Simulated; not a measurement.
## TiB2 (P6/mmm): from the cell to its phonons

How does TiB2 (P6/mmm) vibrate, and is this structure a minimum?

Method: DFT PBEsol, scalar-relativistic, plane waves, PAW; PAW set soft_1.

This is a report of a sequence of runs, with most program output left out.

## (1) The starting structure

Symmetry: P6/mmm, No. 191, hexagonal system. Conventional cell: a = 3.029 Å, b = 3.029 Å, c = 3.228 Å, α = 90.00°, β = 90.00°, γ = 120.00°. Ti has 12 B at 2.38 Å nearest. Nearest to B lie 3 B at 1.75 Å and 6 Ti at 2.38 Å. Farther neighbours are not listed.

## (2) Relaxation

Harmonic phonons are second derivatives at a point where the forces vanish, and they are wanted at zero stress, so atoms and cell are relaxed first.

Contents of input.yaml:

```yaml
crystal:
  lattice:
    - [3.0292, 0.0, 0.0]
    - [-1.5146, 2.6233641531, 0.0]
    - [0.0, 0.0, 3.2284]
  atoms:
    - { symbol: Ti, position: [0.0, 0.0, 0.0] }
    - { symbol: B, position: [0.3333333333, 0.6666666667, 0.5] }
    - { symbol: B, position: [0.6666666667, 0.3333333333, 0.5] }
kpoints:
  mp_grid: { grid: [21, 21, 16] }
hamiltonian:
  xc: pbesol
  pseudopotentials: { kind: paw, paw: { folder: soft_1 }, xc_functional: pbe }
scf:
  occupations: { method: gaussian, width: 0.1 }
output:
  forces: true
  stress: true
  eigenvalues: true
  write_density: true
  write_potential: true
  elf: true
  volumetric_format: npy
relax:
  adjacent_minimum: "off"
  f_tol: 0.005
  max_steps: 80
  cell: { stress_tol: 0.05 }
```

On the command line:

```
$ dft run input.yaml --threads 8 --pin off --max-ram 15360MiB --backend cpu --events-out ev --progress --plain --runs-dir out
```

It took 10 s on 8 threads of Intel Xeon at 2.70GHz, shared host; peak memory 0.54 GiB; 61 s of CPU time.

Relaxation path:

```csv
step,energy less that of the first step (eV),largest force component (eV/Å),pressure (GPa),volume (Å³)
1,0.0000,0.0000,-5.19,25.66
2,-0.0103,0.0000,-1.06,25.20
3,-0.0109,0.0000,0.14,25.10
4,-0.0109,0.0000,0.00,25.11
5*,-0.0104,0.0000,-0.01,25.11
```

Relaxation steps marked * repeat the geometry before them on a plane-wave basis chosen anew for their cell, so energy and pressure can jump there.

The run keeps the 24 symmetry operations that it works with, so distortions that break them were not tested.

```
conventional cell, symmetrised  before  after  change
                         a (Å)   3.029  3.017  -0.4 %
                         b (Å)   3.029  3.017  -0.4 %
                         c (Å)   3.228  3.185  -1.4 %
              volume (Å³/atom)    8.55   8.37  -2.1 %
```

Final coordinates:

```
Ti B
1.0
     3.01730    0.00000    0.00000
    -1.50865    2.61306    0.00000
     0.00000    0.00000    3.18481
Ti B
1 2
Direct
  0.00000 0.00000 0.00000
  0.33333 0.66667 0.50000
  0.66667 0.33333 0.50000
```

Numbers from this step:

```yaml
pressure: -0.01301 GPa
volume_per_atom: 8.370 Å³
gap_on_the_k_mesh: 0 eV
```

ELF in the ab plane at fractional z = 0.500, with atoms of B within 0.2 Å of it. It is the smooth field of the valence electrons, not physical close to the nuclei.

Values, 16 rows by 16 columns:
```
0.20 0.25 0.34 0.48 0.61 0.72 0.79 0.82 0.82 0.79 0.72 0.61 0.48 0.34 0.25 0.20
0.27 0.34 0.45 0.55 0.62 0.65 0.65 0.65 0.65 0.65 0.62 0.55 0.45 0.34 0.27 0.25
0.39 0.48 0.55 0.57 0.50 0.36 0.27 0.27 0.37 0.50 0.57 0.55 0.48 0.39 0.34 0.34
0.55 0.61 0.62 0.50 0.24 0.06 0.02 0.05 0.24 0.50 0.62 0.61 0.55 0.48 0.45 0.48
0.69 0.72 0.65 0.36 0.06 0.00 0.01 0.06 0.37 0.65 0.72 0.69 0.61 0.55 0.55 0.61
0.79 0.79 0.65 0.27 0.02 0.01 0.01 0.27 0.65 0.79 0.79 0.72 0.62 0.57 0.62 0.72
0.85 0.82 0.65 0.27 0.05 0.06 0.27 0.65 0.82 0.85 0.79 0.65 0.50 0.50 0.65 0.79
0.86 0.82 0.65 0.37 0.24 0.37 0.65 0.82 0.86 0.82 0.65 0.37 0.24 0.37 0.65 0.82
0.85 0.79 0.65 0.50 0.50 0.65 0.79 0.85 0.82 0.65 0.27 0.06 0.05 0.27 0.65 0.82
0.79 0.72 0.62 0.57 0.62 0.72 0.79 0.79 0.65 0.27 0.01 0.01 0.02 0.27 0.65 0.79
0.69 0.61 0.55 0.55 0.61 0.69 0.72 0.65 0.37 0.06 0.01 0.00 0.06 0.36 0.65 0.72
0.55 0.48 0.45 0.48 0.55 0.61 0.62 0.50 0.24 0.05 0.02 0.06 0.24 0.50 0.62 0.61
0.39 0.34 0.34 0.39 0.48 0.55 0.57 0.50 0.37 0.27 0.27 0.36 0.50 0.57 0.55 0.48
0.27 0.25 0.27 0.34 0.45 0.55 0.62 0.65 0.65 0.65 0.65 0.65 0.62 0.55 0.45 0.34
0.20 0.20 0.25 0.34 0.48 0.61 0.72 0.79 0.82 0.82 0.79 0.72 0.61 0.48 0.34 0.25
0.18 0.20 0.27 0.39 0.55 0.69 0.79 0.85 0.86 0.85 0.79 0.69 0.55 0.39 0.27 0.20
```
Columns run along a (3.0 Å), rows up along b (3.0 Å). Atoms in or near the plane, at fractional coordinates: B at (0.33, 0.67), B at (0.67, 0.33).

Electrostatic potential energy in the ab plane at fractional z = 0.500, with atoms of B within 0.2 Å of it. With pseudopotentials it is smooth inside the atoms' cores, unlike the true potential.

Ten even steps from '0' (-28 eV) to '9' (15 eV):
```
9999987667899999
9999864346899999
9997410014799999
9984100014899999
9861000016899999
8740000047888788
8630000368764467
8641114686411146
8764467863000036
8887888740000047
9999998610000168
9999998410001489
9999997410014799
9999998643468999
9999998766789999
9999998888899999
```
Columns run along a (3.0 Å; values clipped at the 3rd and 97th percentile), rows up along b (3.0 Å). Atoms in or near the plane, at fractional coordinates: B at (0.33, 0.67), B at (0.67, 0.33).

Valence density in the ab plane at fractional z = 0.500, with atoms of B within 0.2 Å of it. It is the smooth field of the valence electrons, not physical close to the nuclei.

Values in e/Å³, 16 rows by 16 columns:
```
0.20 0.22 0.26 0.34 0.45 0.59 0.73 0.82 0.82 0.73 0.59 0.45 0.34 0.26 0.22 0.20
0.23 0.26 0.33 0.42 0.55 0.70 0.81 0.86 0.81 0.70 0.55 0.42 0.33 0.26 0.23 0.22
0.29 0.34 0.42 0.54 0.67 0.76 0.78 0.78 0.76 0.67 0.54 0.42 0.34 0.29 0.26 0.26
0.38 0.45 0.55 0.67 0.72 0.63 0.55 0.63 0.72 0.67 0.55 0.45 0.38 0.34 0.33 0.34
0.50 0.59 0.70 0.76 0.63 0.40 0.40 0.63 0.76 0.70 0.59 0.50 0.45 0.42 0.42 0.45
0.65 0.73 0.81 0.78 0.55 0.40 0.56 0.78 0.81 0.73 0.65 0.59 0.55 0.54 0.55 0.59
0.77 0.82 0.86 0.78 0.63 0.63 0.78 0.86 0.82 0.77 0.73 0.70 0.67 0.67 0.70 0.73
0.82 0.82 0.81 0.76 0.72 0.76 0.81 0.82 0.82 0.82 0.81 0.76 0.72 0.76 0.81 0.82
0.77 0.73 0.70 0.67 0.67 0.70 0.73 0.77 0.82 0.86 0.78 0.63 0.63 0.78 0.86 0.82
0.65 0.59 0.55 0.54 0.55 0.59 0.65 0.73 0.81 0.78 0.56 0.40 0.55 0.78 0.81 0.73
0.50 0.45 0.42 0.42 0.45 0.50 0.59 0.70 0.76 0.63 0.40 0.40 0.63 0.76 0.70 0.59
0.38 0.34 0.33 0.34 0.38 0.45 0.55 0.67 0.72 0.63 0.55 0.63 0.72 0.67 0.55 0.45
0.29 0.26 0.26 0.29 0.34 0.42 0.54 0.67 0.76 0.78 0.78 0.76 0.67 0.54 0.42 0.34
0.23 0.22 0.23 0.26 0.33 0.42 0.55 0.70 0.81 0.86 0.81 0.70 0.55 0.42 0.33 0.26
0.20 0.20 0.22 0.26 0.34 0.45 0.59 0.73 0.82 0.82 0.73 0.59 0.45 0.34 0.26 0.22
0.19 0.20 0.23 0.29 0.38 0.50 0.65 0.77 0.82 0.77 0.65 0.50 0.38 0.29 0.23 0.20
```
Columns run along a (3.0 Å), rows up along b (3.0 Å). Atoms in or near the plane, at fractional coordinates: B at (0.33, 0.67), B at (0.67, 0.33).

In this step the volume went from 8.55 to 8.37 Å³/atom.

## (3) Tight relaxation

Phonons need a cell at rest on their own settings, so the relaxation is repeated with tight tolerances on forces and stress, using the mesh and the filling of the phonon run that follows.

input.yaml, the sections that differ from step 2:

```yaml
crystal:
  lattice:
    - [3.017303773, 0.0, 0.0]
    - [-1.5086518865, 2.6130617184, 0.0]
    - [0.0, 0.0, 3.1848120722]
  atoms:
    - { symbol: Ti, position: [0.0, 0.0, 0.0] }
    - { symbol: B, position: [0.3333333333, 0.6666666667, 0.5] }
    - { symbol: B, position: [0.6666666667, 0.3333333333, 0.5] }
scf:
  occupations: { method: methfessel_paxton, width: 0.2 }
output:
  forces: true
  stress: true
  eigenvalues: true
relax:
  adjacent_minimum: "off"
  f_tol: 0.001
  max_steps: 60
  cell: { stress_tol: 0.01 }
# kpoints, hamiltonian: as in step 2
```

It took 5.5 s on 8 threads; peak memory 0.53 GiB.

Little changed from the start: no atom moved by 0.005 Å and no cell edge by 0.1 %.

Numbers from this step:

- pressure: -0.006222 GPa

The forces vanish by symmetry and the pressure is -0.006 GPa, within the tolerances set. The cell now holds 8.37 Å³/atom.

## (4) Modes at Γ

The zone centre comes first: it holds the modes that light can see, as far as symmetry allows. No field response is asked, since the mesh shows no gap.

input.yaml, the sections that differ from step 3:

```yaml
crystal:
  lattice:
    - [3.0172551895, 0.0, 0.0]
    - [-1.5086275948, 2.6130196438, 0.0]
    - [0.0, 0.0, 3.1847100654]
  atoms:
    - { symbol: Ti, position: [0.0, 0.0, 0.0] }
    - { symbol: B, position: [0.3333333333, 0.6666666667, 0.5] }
    - { symbol: B, position: [0.6666666667, 0.3333333333, 0.5] }
output:
  eigenvalues: true
phonons:
  method: dfpt
# kpoints, hamiltonian, scf: as in step 3
# relax: removed
```

Wall time 36 s (8 threads); peak memory 1.5 GiB; 3 min of CPU time.

This step gave:

| Property | Result |
| --- | --- |
| sum-rule residual before enforcement | 7.55e-5 eV/Å² |
| point group | 6/mmm |
| highest optical mode at the zone centre (no LO-TO term) | 900.2 cm⁻¹ |
| lowest optical zone-centre mode | 526.1 cm⁻¹ |

Patterns of degenerate modes are one choice out of their space. The modes at Γ (shares of kinetic energy by element, %):

| mode | frequency (cm⁻¹) | symmetry | Ti % | B % |
| --- | --- | --- | --- | --- |
| 1 | 0.0 | acoustic | 69 | 31 |
| 2 | 0.0 | acoustic | 69 | 31 |
| 3 | 0.0 | acoustic | 69 | 31 |
| 4 | 526.1 | E1u | 31 | 69 |
| 5 | 526.1 | E1u | 31 | 69 |
| 6 | 530.1 | A2u | 31 | 69 |
| 7 | 559.8 | B1g | 0 | 100 |
| 8 | 900.2 | E2g | 0 | 100 |
| 9 | 900.2 | E2g | 0 | 100 |

Displacements in mode 5 (526.1 cm⁻¹), the largest set to 1:
```
Ti1  0.00 -0.45  0.00
B2   0.00  1.00  0.00
B3   0.00  1.00  0.00
```

Displacements in mode 8 (900.2 cm⁻¹), the largest set to 1:
```
Ti1  0.00  0.00  0.00
B2   0.04 -1.00  0.00
B3  -0.04  1.00  0.00
```

Before it was imposed, the acoustic sum rule was missed by 7.5e-5 eV/Å². Small misses are needed for a sound result but don't prove that mesh and cutoff are converged. The lowest optical mode is real, 526 cm⁻¹.

## (5) The dispersion

Stability and thermal properties need the whole zone. Linear response on a 3×3×4 q mesh gives force constants as far as a supercell of that size would.

input.yaml, as its differences from that of step 4:

```diff
@@ -20 +20,9 @@
   method: dfpt
+  qmesh: [3, 3, 4]
+  temperatures: { t_max: 1000, t_step: 50 }
+  qpath:
+    path:
+      - [[0.0, 0.0, 0.0], [0.5, 0.0, 0.0], [0.33333333, 0.33333333, 0.0], [0.0, 0.0, 0.0], [0.0, 0.0, 0.5], [0.5, 0.0, 0.5], [0.33333333, 0.33333333, 0.5], [0.0, 0.0, 0.5]]
+      - [[0.5, 0.0, 0.5], [0.5, 0.0, 0.0]]
+      - [[0.33333333, 0.33333333, 0.5], [0.33333333, 0.33333333, 0.0]]
+    npoints: 10
```

Wall time 6.2 min (8 threads); peak memory 3.6 GiB.

This step gave:

```
sum-rule residual before enforcement                       : 7.38e-5 eV/Å²
lowest frequency on the path                               : 0 cm⁻¹
highest frequency on the path or at a solved wavevector    : 921.3 cm⁻¹
mean frequency                                             : 558.9 cm⁻¹
Debye temperature (second moment)                          : 1115 K
logarithmic mean frequency                                 : 512.7 cm⁻¹
lowest mode on the q mesh (acoustic modes at Γ apart)      : 193 cm⁻¹
zero-point energy per atom                                 : 103.9 meV
heat capacity at 300 K                                     : 14.42 J/(mol atoms K)
vibrational entropy at 300 K                               : 9.176 J/(mol atoms K)
edges of the widest gap between branches, on path and mesh : 359.5, 431.1 cm⁻¹
```

Frequencies (cm⁻¹) solved at each irreducible wavevector; negative means imaginary. Frequencies by wavevector, by row:

```
q in reciprocal lattice units  star  mode 1  mode 2  mode 3  mode 4  mode 5  mode 6  mode 7  mode 8  mode 9
                        0 0 0     1       0       0       0   526.1   526.1   530.1   559.8   900.2   900.2
                     0 0 0.25     2     193     193   246.1   489.6   489.6   539.6   609.5   911.4   911.4
                     0 0 -0.5     1   304.4   304.4   348.1   431.1   431.1     526   628.2   914.6   914.6
                   0 0.3333 0     6   273.2   280.7   339.9   520.9   534.3   567.3   680.5   885.7   901.1
                0 0.3333 0.25    12   283.5   304.6     345   517.6   550.9   586.1   677.1   888.5   889.9
                0 0.3333 -0.5     6   300.6   335.1   339.4   511.7   562.2   608.9     675   877.2   895.4
              0.3333 0.3333 0     2   343.9   343.9   351.4   549.1   549.1   645.9   761.9   761.9   921.3
           0.3333 0.3333 0.25     4   334.8   334.8   341.1   563.6   563.6   637.9   764.6   764.6   913.2
           0.3333 0.3333 -0.5     2     327     327   349.8   578.4   578.4   631.7     768     768   911.3
```

Interpolated from a 3×3×4 q mesh. Phonon branches along the path, in cm⁻¹:

| point | branch 1 | branch 2 | branch 3 | branch 4 | branch 5 | branch 6 | branch 7 | branch 8 | branch 9 |
| --- | --- | --- | --- | --- | --- | --- | --- | --- | --- |
| Γ | 0 | 0 | 0 | 526 | 526 | 530 | 560 | 900 | 900 |
| halfway | 225 | 225 | 305 | 520 | 535 | 565 | 607 | 893 | 911 |
| M | 311 | 332 | 360 | 526 | 529 | 570 | 806 | 842 | 876 |
| halfway | 323 | 341 | 355 | 535 | 564 | 576 | 783 | 805 | 905 |
| K | 344 | 344 | 351 | 549 | 549 | 646 | 762 | 762 | 921 |
| halfway | 253 | 256 | 322 | 537 | 537 | 564 | 622 | 899 | 901 |
| Γ | 0 | 0 | 0 | 526 | 526 | 530 | 560 | 900 | 900 |
| halfway | 193 | 193 | 246 | 490 | 490 | 540 | 610 | 911 | 911 |
| A | 304 | 304 | 348 | 431 | 431 | 526 | 628 | 915 | 915 |
| halfway | 299 | 330 | 332 | 488 | 553 | 598 | 617 | 896 | 901 |
| L | 304 | 341 | 346 | 532 | 572 | 597 | 786 | 820 | 891 |
| halfway | 312 | 340 | 345 | 572 | 578 | 591 | 771 | 803 | 903 |
| H | 327 | 327 | 350 | 578 | 578 | 632 | 768 | 768 | 911 |
| halfway | 301 | 333 | 333 | 516 | 557 | 613 | 622 | 886 | 901 |
| A | 304 | 304 | 348 | 431 | 431 | 526 | 628 | 915 | 915 |
| jump to L | 304 | 341 | 346 | 532 | 572 | 597 | 786 | 820 | 891 |
| halfway | 327 | 328 | 336 | 528 | 554 | 578 | 796 | 828 | 882 |
| M | 311 | 332 | 360 | 526 | 529 | 570 | 806 | 842 | 876 |
| jump to H | 327 | 327 | 350 | 578 | 578 | 632 | 768 | 768 | 911 |
| halfway | 335 | 335 | 341 | 564 | 564 | 638 | 765 | 765 | 913 |
| K | 344 | 344 | 351 | 549 | 549 | 646 | 762 | 762 | 921 |

Tetrahedra on a 24×24×20 mesh, mean over bins of 10 cm-1. Interpolated from a 3×3×4 q mesh. Table of phonon density of states by wavenumber; read off at these points:

wavenumber (cm⁻¹), phonon density of states (1/cm⁻¹/cell) and a bar:
```
        5     0.0000 
       35     0.0000 
       65     0.0002 
      105     0.0005 
      135     0.0009 
      165     0.0015 #
      195     0.0024 #
      225     0.0037 ##
      255     0.0062 ###
      295     0.0192 ##########
      325     0.0312 ################
      345     0.0580 #############################
      355     0.0086 ####
      385     0.0000 
      415     0.0000 
      445     0.0008 
      485     0.0034 ##
      515     0.0121 ######
      535     0.0398 ####################
      545     0.0379 ###################
      565     0.0490 #########################
      575     0.0318 ################
      605     0.0154 ########
      635     0.0039 ##
      675     0.0033 ##
      705     0.0041 ##
      735     0.0054 ###
      765     0.0059 ###
      795     0.0044 ##
      825     0.0067 ###
      865     0.0071 ####
      895     0.0490 #########################
      905     0.0599 ##############################
      925     0.0001
```

The partial phonon density of states has structure finer than the step of the table below, so its rows give means over 25 cm⁻¹, whole bins alone (the curve runs from -10 to 959 cm⁻¹). Peaks (cm⁻¹: height): B 562.8: 0.0407, 904.1: 0.0506; Ti 337.4: 0.0558.

Phonopy on the run's constants, 21x21x17 mesh, Gaussian sigma 6.9 cm-1. Interpolated from a 3×3×4 q mesh. Table of partial phonon density of states by wavenumber; means over each step; values in 1/cm⁻¹/cell:

| wavenumber (cm⁻¹) | B | Ti |
| --- | --- | --- |
| 25 | 1.9e-6 | 6.4e-6 |
| 50 | 4.1e-5 | 9.1e-5 |
| 75 | 6.8e-5 | 1.6e-4 |
| 100 | 1.5e-4 | 3.6e-4 |
| 125 | 2.2e-4 | 5.5e-4 |
| 150 | 3.3e-4 | 9.0e-4 |
| 175 | 4.3e-4 | 0.00127 |
| 200 | 6.1e-4 | 0.00203 |
| 225 | 7.8e-4 | 0.00307 |
| 250 | 9.8e-4 | 0.00484 |
| 275 | 0.00123 | 0.00878 |
| 300 | 0.00164 | 0.0204 |
| 325 | 0.00118 | 0.0377 |
| 350 | 4.0e-4 | 0.0309 |
| 375 | 6.5e-6 | 6.3e-4 |
| 400 | 0 | 0 |
| 425 | 1.3e-4 | 2.8e-6 |
| 450 | 1.0e-3 | 6.4e-5 |
| 475 | 0.00234 | 2.5e-4 |
| 500 | 0.00579 | 7.8e-4 |
| 525 | 0.0218 | 0.00248 |
| 550 | 0.0351 | 0.00285 |
| 575 | 0.0325 | 9.6e-4 |
| 600 | 0.0179 | 1.6e-4 |
| 625 | 0.00848 | 7.7e-5 |
| 650 | 0.00318 | 5.0e-5 |
| 675 | 0.00320 | 3.9e-5 |
| 700 | 0.00387 | 3.6e-5 |
| 725 | 0.00489 | 3.2e-5 |
| 750 | 0.00639 | 3.0e-5 |
| 775 | 0.00566 | 2.2e-5 |
| 800 | 0.00473 | 2.4e-5 |
| 825 | 0.00599 | 3.5e-5 |
| 850 | 0.00670 | 2.9e-5 |
| 875 | 0.0131 | 4.4e-5 |
| 900 | 0.0414 | 1.1e-4 |
| 925 | 0.00775 | 1.7e-5 |

Harmonic thermodynamic functions per atom, from the density of states. Interpolated from a 3×3×4 q mesh. Thermodynamic functions, by row:

```csv
T (K),F_vib (meV/atom),S (J/mol-atom/K),C_V (J/mol-atom/K)
0,103.9,0,0
50,103.9,0.057,0.215
100,103.8,0.728,2.338
200,101.3,4.411,9.087
300,94.28,9.176,14.42
400,82.33,13.83,17.8
500,65.77,18.04,19.89
600,45.09,21.79,21.22
700,20.74,25.14,22.11
800,-6.89,28.13,22.72
900,-37.47,30.83,23.15
1000,-70.71,33.29,23.48
```

Harmonic mean-square displacement, third of the trace. Interpolated from a 3×3×4 q mesh. Mean square displacements, by row:

```csv
T (K),Ti1 U_eq (Å²),B2 U_eq (Å²),B3 U_eq (Å²)
0,0.00114,0.00252,0.00252
100,0.00121,0.00256,0.00256
300,0.00197,0.00308,0.00308
600,0.00354,0.00461,0.00461
```

Symmetry leaves 9 wavevectors to solve. The lowest mode among them, the acoustic zeros apart, lies at q = (0, 0, 0.25) and is real, 193 cm⁻¹.

## (6) Results

```json
{
  "space group after relaxation (within 0.01 Å)": "P6/mmm",
  "volume per atom": "8.37 Å³",
  "electronic character": "no gap on this mesh",
  "highest optical mode at the zone centre (no LO-TO term)": "900 cm⁻¹",
  "lowest optical zone-centre mode": "526 cm⁻¹",
  "lowest mode on the q mesh (acoustic modes at Γ apart)": "193 cm⁻¹",
  "highest frequency on the path or at a solved wavevector": "921 cm⁻¹",
  "zero-point energy per atom": "104 meV",
  "heat capacity at 300 K": "14.4 J/(mol atoms K)",
  "vibrational entropy at 300 K": "9.18 J/(mol atoms K)",
  "Debye temperature (second moment)": "1115 K",
  "imaginary modes on the 3×3×4 q mesh": "none"
}
```

The structure is a minimum as far as tested: no mode is imaginary at the 9 irreducible wavevectors of the 3×3×4 mesh, and the softest away from the acoustic zeros lies at 193 cm⁻¹. The optical modes at Γ span 526 to 900 cm⁻¹. The highest mode in this list at Γ, 900.2 cm⁻¹, is mostly motion of B (100 % of the kinetic energy). On the path and the mesh, the widest gap between branches runs from 360 to 431 cm⁻¹. With no gap, or one that is small against the smearing, the frequencies hang on the k mesh and the smearing, most of all near Kohn anomalies. The PAW files were made for PBE and serve the other functionals too. These are harmonic frequencies at zero temperature: anharmonic shifts, linewidths and thermal expansion are left out.

[Logs are printed without paths, hosts, clocks, repeated set-up lines and the standing remarks that a program may print on its own settings, such as how far it seeks lower states.]

[Hosts, paths, dates, database ids (printed as entryN), source tags and the programs' standing remarks are cut or masked in the printed files.]
